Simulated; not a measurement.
# Magnetic state of Nickel from several starts

Does Nickel prefer parallel or opposed moments?

Calculated with an electronic-structure code; PBE; plane-wave spin-polarised DFT, collinear, PAW, self-consistent single point; PAW set soft_1.

## (1) Set-up

It takes space group Fm-3m (No. 225, cubic). Conventional cell: a = 3.524 Å, b = 3.524 Å, c = 3.524 Å, α = 90.00°, β = 90.00°, γ = 90.00°. Nearest to Ni lie 12 Ni at 2.49 Å.

Structure file:

```cif
data_structure
_symmetry_space_group_name_H-M 'P 1'
_symmetry_Int_Tables_number 1
_cell_length_a 2.4918
_cell_length_b 2.4918
_cell_length_c 2.4918
_cell_angle_alpha 60.000
_cell_angle_beta 60.000
_cell_angle_gamma 60.000
_cell_volume 10.94
loop_
_atom_site_label
_atom_site_type_symbol
_atom_site_fract_x
_atom_site_fract_y
_atom_site_fract_z
_atom_site_occupancy
Ni1 Ni 0.00000 0.00000 0.00000 1
```

## (2) Start 1: ferro +

A self-consistent run from these starting moments shows which magnetic state they lead to.

All moments start parallel, the simplest order.

input.yaml reads:

```yaml
crystal:
  lattice:
    - [0.0, 1.761935, 1.761935]
    - [1.761935, 0.0, 1.761935]
    - [1.761935, 1.761935, 0.0]
  atoms:
    - { symbol: Ni, position: [0.0, 0.0, 0.0], spin: 1.0 }
magnetization:
  spin_polarized: true
kpoints:
  mp_grid: { grid: [16, 16, 16] }
hamiltonian:
  xc: pbe
  pseudopotentials: { kind: paw, paw: { folder: soft_1 } }
scf:
  occupations: { method: fermi_dirac, width: 0.05 }
  lower_state_search: "off"
checkpoint:
  write: ground.run
  compress: false
  write_wavefunctions: false
  write_every: 100000
```

On the command line:

```bash
$ dft run input.yaml --threads 4 --pin off --max-ram 8192MiB --backend cpu --events-out ev --progress --plain --runs-dir out
```

Numbers of over 12 decimals in the logs are rounded to 6 here.

What it wrote:

```text
Engine: dft, x86_64-unknown-linux-gnu
Pseudopotentials: kind: paw
Pseudopotential: Ni, paw, valence charge 18, recommended cutoff 420 eV (normal), soft_1/Ni.paw
Functional definition: PBE
  parameter kappa = 0.804
  parameter beta = 0.066725
  exchange = pbe_x(kappa = kappa, mu = beta*pi^2/3)
  correlation = pbe_c(beta = beta)
Crystal: 1 atoms, lattice volume = 10.940 Å³
Basis set: ecut = 420 eV, 181 PW (Γ)
Bands: 14, of which v1, the nominal top of the filled ones, is band 9 counted from 1 (8 counted from 0)
Symmetry: 48 space group operations
Space group: Fm-3m (ITA 225), of the structure as read, at distance tolerance 2.2e-5 Å
Magnetic group: BNS 225.116 (UNI 1618), of the structure as read, at distance tolerance 2.2e-5 Å
k-points: 145 of 4096
Non-local potential: Ni, projectors of the file, l = 0: 3, l = 1: 2, l = 2: 3, l = 3: 1
PAW form: soft (Blöchl's): semilocal exchange-correlation on the pseudo side does not see the compensation charge
PAW one-centre angular grid: Ni, 590 points (default); XC on 64 Gauss nodes
Initial density: superposition of atomic densities (chi_scale 0.1, normalization cell)
Starting moments: Σ|m| = 1 μB on 1 of 1 site
Initial wavefunctions: pseudopotential atomic-orbital guess
Functional: x = pbe(κ = 0.804, μ = 0.219515), c = pbe(β = 0.066725)
iter 1 solved again at ethr=1.07e-4 eV; its pass at ethr=3.10e-3 eV (dr2=1.93e-2 eV) is discarded
SCF iter   1: F=—  HF=-5839.723187 eV  |F-HF|=—  |Δ(HF+E_count)|=         —  Δρ=3.14e-2 (↑1.80e-2 ↓3.14e-2)  dr2=1.93e-2  dr2_m=5.52e-2  M=0.697 μB ∫|m|=0.739 μB  β_m=0.30  ethr=1.07e-4  ⟨swp⟩=1.0  Hψ=24378  notcnv=0
preconditioner: auto → none  [metal: Δε(μ)=0.019 eV  Ē_g=16.736 eV  σ=0.050 eV  W_gap=0.10  n_scr=0 (ndim 8)  ℏωp=35.5 eV  f_vac=0.000  D(μ)=1.85/eV (n_scr^D=26)]
SCF iter   2: F=—  HF=-5839.721023 eV  |F-HF|=—  |Δ(HF+E_count)|=   2.16e-3  Δρ=2.08e-2 (↑2.08e-2 ↓1.54e-2)  dr2=6.84e-3  dr2_m=2.80e-2  M=0.690 μB ∫|m|=0.743 μB  β_m=0.30  ethr=1.07e-4  ⟨swp⟩=2.7  Hψ=7605  notcnv=0
SCF iter   3: F=—  HF=-5839.724641 eV  |F-HF|=—  |Δ(HF+E_count)|=   3.62e-3  Δρ=1.57e-2 (↑1.45e-2 ↓1.57e-2)  dr2=1.20e-3  dr2_m=2.09e-2  M=0.665 μB ∫|m|=0.730 μB  β_m=0.30  ethr=3.80e-5  ⟨swp⟩=2.2  Hψ=6012  notcnv=0
SCF iter   4: F=—  HF=-5839.723509 eV  |F-HF|=—  |Δ(HF+E_count)|=   1.13e-3  Δρ=1.26e-2 (↑1.10e-2 ↓1.26e-2)  dr2=2.35e-4  dr2_m=1.40e-2  M=0.650 μB ∫|m|=0.722 μB  β_m=0.30  ethr=6.64e-6  ⟨swp⟩=2.0  Hψ=8205  notcnv=0
SCF iter   5: F=—  HF=-5839.726637 eV  |F-HF|=—  |Δ(HF+E_count)|=   3.13e-3  Δρ=1.06e-2 (↑8.68e-3 ↓1.06e-2)  dr2=3.14e-4  dr2_m=9.27e-3  M=0.638 μB ∫|m|=0.716 μB  β_m=0.30  ethr=1.31e-6  ⟨swp⟩=1.9  Hψ=5413  notcnv=0
SCF iter   6: F=—  HF=-5839.728462 eV  |F-HF|=—  |Δ(HF+E_count)|=   1.83e-3  Δρ=8.39e-3 (↑7.03e-3 ↓8.39e-3)  dr2=1.51e-4  dr2_m=5.94e-3  M=0.630 μB ∫|m|=0.712 μB  β_m=0.30  ethr=1.31e-6  ⟨swp⟩=1.0  Hψ=4110  notcnv=0
SCF iter   7: F=—  HF=-5839.729515 eV  |F-HF|=—  |Δ(HF+E_count)|=   1.05e-3  Δρ=6.44e-3 (↑5.77e-3 ↓6.44e-3)  dr2=3.35e-5  dr2_m=3.73e-3  M=0.624 μB ∫|m|=0.709 μB  β_m=0.30  ethr=8.37e-7  ⟨swp⟩=1.1  Hψ=4140  notcnv=0
Mixer restart at iter 7: flushing history
spin-set hold released at iteration 7 (site moments contracting): the magnetisation degrees of freedom join the quasi-Newton model from the next iteration; the mixer history was flushed
SCF iter   8: F=—  HF=-5839.730123 eV  |F-HF|=—  |Δ(HF+E_count)|=   6.08e-4  Δρ=4.88e-3 (↑4.73e-3 ↓4.88e-3)  dr2=2.61e-6  dr2_m=2.31e-3  M=0.620 μB ∫|m|=0.707 μB  β_m=0.61  ethr=1.86e-7  ⟨swp⟩=2.6  Hψ=6094  notcnv=0
SCF iter   9: F=—  HF=-5839.731179 eV  |F-HF|=—  |Δ(HF+E_count)|=   1.06e-3  Δρ=2.40e-3 (↑1.36e-3 ↓2.40e-3)  dr2=8.15e-4  dr2_m=2.91e-5  M=0.606 μB ∫|m|=0.699 μB  β_m=0.46  ethr=1.45e-8  ⟨swp⟩=3.2  Hψ=8731  notcnv=0
SCF iter  10: F=—  HF=-5839.731001 eV  |F-HF|=—  |Δ(HF+E_count)|=   1.78e-4  Δρ=3.30e-4 (↑2.72e-4 ↓3.30e-4)  dr2=8.36e-6  dr2_m=4.57e-6  M=0.606 μB ∫|m|=0.699 μB  β_m=0.60  ethr=1.45e-8  ⟨swp⟩=3.1  Hψ=8266  notcnv=0
SCF iter  11: F=—  HF=-5839.731008 eV  |F-HF|=—  |Δ(HF+E_count)|=   7.71e-6  Δρ=1.41e-4 (↑1.41e-4 ↓1.02e-4)  dr2=4.88e-7  dr2_m=1.15e-6  M=0.607 μB ∫|m|=0.699 μB  β_m=0.80  ethr=1.45e-8  ⟨swp⟩=2.0  Hψ=6192  notcnv=0
iter 12 did not close the SCF: its close was put off for a magnetic moment that had not settled (scf_convergence_deferred on its scf_iter line)
SCF iter  12: F=-5839.731010 eV  HF=-5839.731010 eV  |F-HF|=4.09e-8  |Δ(HF+E_count)|=   1.70e-6  Δρ=2.53e-5 (↑1.51e-5 ↓2.53e-5)  dr2=8.76e-9  dr2_m=3.94e-8  M=0.606 μB ∫|m|=0.698 μB  β_m=0.90  ethr=5.56e-10  ⟨swp⟩=1.5  Hψ=11170  notcnv=0
iter 13 did not close the SCF: its close was put off for a magnetic moment that had not settled (scf_convergence_deferred on its scf_iter line)
SCF iter  13: F=-5839.731010 eV  HF=-5839.731010 eV  |F-HF|=1.37e-9  |Δ(HF+E_count)|=   6.89e-8  Δρ=8.99e-6 (↑8.99e-6 ↓4.00e-6)  dr2=1.95e-9  dr2_m=3.90e-9  M=0.606 μB ∫|m|=0.698 μB  β_m=0.95  ethr=4.87e-11  ⟨swp⟩=1.1  Hψ=11267  notcnv=0
SCF iter  14: F=-5839.731010 eV  HF=-5839.731010 eV  |F-HF|=5.64e-11  |Δ(HF+E_count)|=  9.28e-10  Δρ=2.07e-6 (↑2.07e-6 ↓1.23e-6)  dr2=1.85e-10  dr2_m=1.93e-10  M=0.606 μB ∫|m|=0.698 μB  ethr=1.09e-11  ⟨swp⟩=1.0  Hψ=11540  notcnv=0
SCF 1 converged in 14 iterations: F = -5839.731010 eV  dr2 = 1.85e-10
  greatest PAW one-centre occupation: 1.001 electrons in one spin orbital (limit 2), on the Ni atom at site 0 (counted from 0), in its partial waves of l = 1
SCF converged after 14 iterations
Magnetization: 0.6064 μB (9.3032 up, 8.6968 down)
Absolute magnetization: 0.6993 μB (∫|ρ↑−ρ↓|, with the PAW one-centre terms)
Spin contamination: 0.0068 ħ² per cell (⟨S²⟩ above its minimum at these occupations)
Per-site moments (μB) at R_I (Å): [(0.645366, 1.027848)]
Free energy (F): -5839.731010 eV
Harris-Foulkes:  -5839.731010 eV  (|F-HF|=5.64e-11)
Internal energy: -5839.716867 eV  (E = F + TS)
E sigma→0 (E₀):  -5839.723939 eV
Entropy (-TS):   -0.014143 eV (-14.143 meV/atom)
Fermi energy:    17.836275 eV
--- Per-component energies (eV) ---
  E_band       = -290.364307
  E_kinetic    = 339.112400
  E_local      = -2745.919979  (includes V_loc(G=0)·N_el)
  E_nonlocal   = -117.584731
  E_hartree    = 1488.787762
  E_xc         = -112.812246
  E_vxc        = -145.551635  (∫ρ·V_xc dr)
  E_paw        = -1656.199737  (= ΣΔE_a)
  E_vpaw       = -597.995965  (= ΣTr[D̂ρ^β])
  E_aug_tail   = 0.001109  (compensation charges beyond the density's cutoff)
  E_ewald      = -3035.101444
  E_smearing   = -0.014143  (= −TS)
  E_closure    = 0.000000  (closes the sum)
  Σ components = -5839.731010   (vs F -5839.731010, Δ=0.00e0)
```

Run time: 2.6 s. Hardware: 4 threads of Intel Xeon Platinum 8488C (Sapphire Rapids), shared host; peak memory 0.29 GiB; 5.2 s of CPU time.

Site moment by atom:

```
atom  site moment (μB)
 Ni1             0.645
```

The run ends ferromagnetic, with moments up to 0.645 μB.

## (3) Start 2: antiferro q=(0,1/2,1/2) +−

Wavevectors q are in fractions of the reciprocal vectors of the first cell as typed.

Opposed moments come next; the k mesh has the same density, so that energies compare.

The cell is doubled to 2 atoms to hold this order.

input.yaml, the sections that differ from step 2:

```yaml
crystal:
  lattice:
    - [0.0, 1.761935, 1.761935]
    - [3.52387, 0.0, 3.52387]
    - [3.52387, 1.761935, 1.761935]
  atoms:
    - { symbol: Ni, position: [0.0, 0.0, 0.0], spin: 1.0 }
    - { symbol: Ni, position: [0.0, 0.5, 0.0], spin: -1.0 }
kpoints:
  mp_grid: { grid: [16, 8, 16] }
# magnetization, hamiltonian, scf, checkpoint: as in step 2
```

What it wrote:

```text
basis.fft_grid_basis auto: the FFT boxes are laid along the combinations [[1, 0, 0], [0, 1, -1], [-1, 0, 1]] of the cell's own vectors, 2.492, 2.492 and 3.524 Å long. The dense box has 18×18×24 points. Along the cell's own vectors, as sized, it would have 18×36×30, 2.50 times as many. basis.fft_grid_basis: typed keeps the cell's own vectors: state it where this run's energies or levels are differenced outside the engine with another run's, or held beside a run that keeps those vectors.
[...]
Crystal: 2 atoms, lattice volume = 21.879 Å³
Basis set: ecut = 420 eV, 403 PW (Γ), FFT grids on a1, a2−a3, −a1+a3
Bands: 23, of which v1, the nominal top of the filled ones, is band 18 counted from 1 (17 counted from 0)
Symmetry: 16 space group operations
[...]
k-points: 205 of 2048
[...]
Starting moments: Σ|m| = 2 μB on 2 of 2 sites
Starting magnetic order: antiferromagnet; a translation exchanges its spin sublattices: spin-degenerate at every k-point
[...]
SCF iter  18: F=-11679.352779 eV  HF=-11679.352779 eV  |F-HF|=3.64e-12  |Δ(HF+E_count)|=   1.20e-8  Δρ=1.01e-6 (↑1.01e-6 ↓1.01e-6)  dr2=2.99e-11  dr2_m=1.86e-10  M=0.000 μB ∫|m|=0.233 μB  ethr=1.00e-12  ⟨swp⟩=1.8  Hψ=16636  notcnv=0
SCF 1 converged in 18 iterations: F = -11679.352779 eV  dr2 = 2.99e-11
[...]
SCF converged after 18 iterations
Magnetization: 0.0000 μB (18.0000 up, 18.0000 down)
Absolute magnetization: 0.2327 μB (∫|ρ↑−ρ↓|, with the PAW one-centre terms)
[...]
Per-site moments (μB) at R_I (Å): [(0.114781, 1.027848), (-0.114781, 1.027848)]
Free energy (F): -11679.352779 eV
[...]
Internal energy: -11679.293573 eV  (E = F + TS)
E sigma→0 (E₀):  -11679.323176 eV
Entropy (-TS):   -0.059206 eV (-29.603 meV/atom)
Fermi energy:    17.639779 eV
[...]
```

Wall time 2.9 s (4 threads); peak memory 0.39 GiB.

Site moment by atom:

```
atom  site moment (μB)
 Ni1             0.115
 Ni2            -0.115
```

The run ends non-magnetic by the rule used here (no moment over 0.15 μB; the largest is 0.115), 54.6 meV an atom above the first run in free energy.

## (4) Start 3: antiferro q=(0,0,1/2) +−

A self-consistent run from these starting moments shows which magnetic state they lead to.

This order needs a doubled cell of 2 atoms.

This run holds the same structure in another cell (b 4.984 → 2.492 Å, c 4.316 → 4.984 Å, α 30.0 → 60.0°, β 54.7 → 60.0°).

input.yaml, the sections that differ from step 3:

```yaml
crystal:
  lattice:
    - [0.0, 1.761935, 1.761935]
    - [1.761935, 0.0, 1.761935]
    - [3.52387, 3.52387, 0.0]
  atoms:
    - { symbol: Ni, position: [0.0, 0.0, 0.0], spin: 1.0 }
    - { symbol: Ni, position: [0.0, 0.0, 0.5], spin: -1.0 }
kpoints:
  mp_grid: { grid: [16, 16, 8] }
# magnetization, hamiltonian, scf, checkpoint: as in step 3
```

What it wrote:

```text
[...]
Crystal: 2 atoms, lattice volume = 21.879 Å³
Basis set: ecut = 420 eV, 391 PW (Γ)
Bands: 23, of which v1, the nominal top of the filled ones, is band 18 counted from 1 (17 counted from 0)
Symmetry: 12 space group operations
[...]
k-points: 213 of 2048
[...]
Starting moments: Σ|m| = 2 μB on 2 of 2 sites
[...]
SCF iter  18: F=-11679.356664 eV  HF=-11679.356664 eV  |F-HF|=5.13e-10  |Δ(HF+E_count)|=   8.08e-9  Δρ=1.31e-6 (↑1.31e-6 ↓1.31e-6)  dr2=5.16e-10  dr2_m=9.46e-11  M=0.000 μB ∫|m|=0.565 μB  ethr=1.43e-11  ⟨swp⟩=1.0  Hψ=14550  notcnv=0
SCF 1 converged in 18 iterations: F = -11679.356664 eV  dr2 = 5.16e-10
[...]
SCF converged after 18 iterations
Magnetization: 0.0000 μB (18.0000 up, 18.0000 down)
Absolute magnetization: 0.5654 μB (∫|ρ↑−ρ↓|, with the PAW one-centre terms)
[...]
Per-site moments (μB) at R_I (Å): [(0.275670, 1.027848), (-0.275670, 1.027848)]
Free energy (F): -11679.356664 eV
[...]
Internal energy: -11679.305337 eV  (E = F + TS)
E sigma→0 (E₀):  -11679.331000 eV
Entropy (-TS):   -0.051327 eV (-25.663 meV/atom)
Fermi energy:    17.655315 eV
[...]
```

Run time: 2.8 s. Hardware: 4 threads; peak memory 0.42 GiB.

Site moment by atom:

```
atom  site moment (μB)
 Ni1             0.276
 Ni2            -0.276
```

The run ends antiferromagnetic, with moments up to 0.276 μB, 52.7 meV an atom above the first run in free energy.

## (5) The states side by side

Lowest of the starts tried; no proof of the ground state; «order kept» is no where a typed moment turned over or fell under 0.15 μB. Ranking, by row:

| typed order | final state | order kept | energy over the lowest (meV an atom) | energy (meV a magnetic atom) | largest moment (μB) | net moment (μB a cell) | atoms |
| --- | --- | --- | --- | --- | --- | --- | --- |
| ferro + | ferromagnetic | yes | 0 | 0 | 0.645 | 0.606 | 1 |
| antiferro q=(0,0,1/2) +- | antiferromagnetic | yes | 52.68 | 52.68 | 0.276 | 0 | 2 |
| antiferro q=(0,1/2,1/2) +- | non-magnetic | no | 54.62 | 54.62 | 0.115 | 0 | 2 |

## (6) What came out

| Property | Result |
| --- | --- |
| lowest state found | ferromagnetic (typed ferro +) |
| largest site moment in that state | 0.645 μB |
| net moment a cell in that state | 0.61 μB |
| next state | antiferromagnetic, 52.7 meV a magnetic atom higher |

Of the runs that finished, the ferromagnetic state from the start «ferro +» lies lowest, with moments up to 0.645 μB, 53 meV a magnetic atom below the next, an antiferromagnetic state. 1 of 3 starts lost or turned typed moments, so their energies belong to the state reached, not the one typed.

To bear in mind: Only free energies at a smearing of 0.05 eV are compared; with states at the Fermi level the differences shift at zero width. Only 3 distinct end states were reached, which is no proof of the ground state: further patterns and wavevectors are not in the ranking. The cell is a database entry; whether it is the phase that this substance takes at low temperature was not checked, so the results belong to this structure alone. The program's own search for lower states was off in the run that this rests on.

[Logs and program files are shortened in this print: banners, set-up blocks, solver, clock and traceback lines can be left out without a mark of their own.]

[Logs are printed without paths, hosts, clocks, repeated set-up lines and the standing remarks that a program may print on its own settings, such as how far it seeks lower states.]

[Hosts, paths, dates, database ids (printed as entryN), source tags and the programs' standing remarks are cut or masked in the printed files.]

[Where a cell is said to come from a database of computed structures, the database is the Materials Project.]
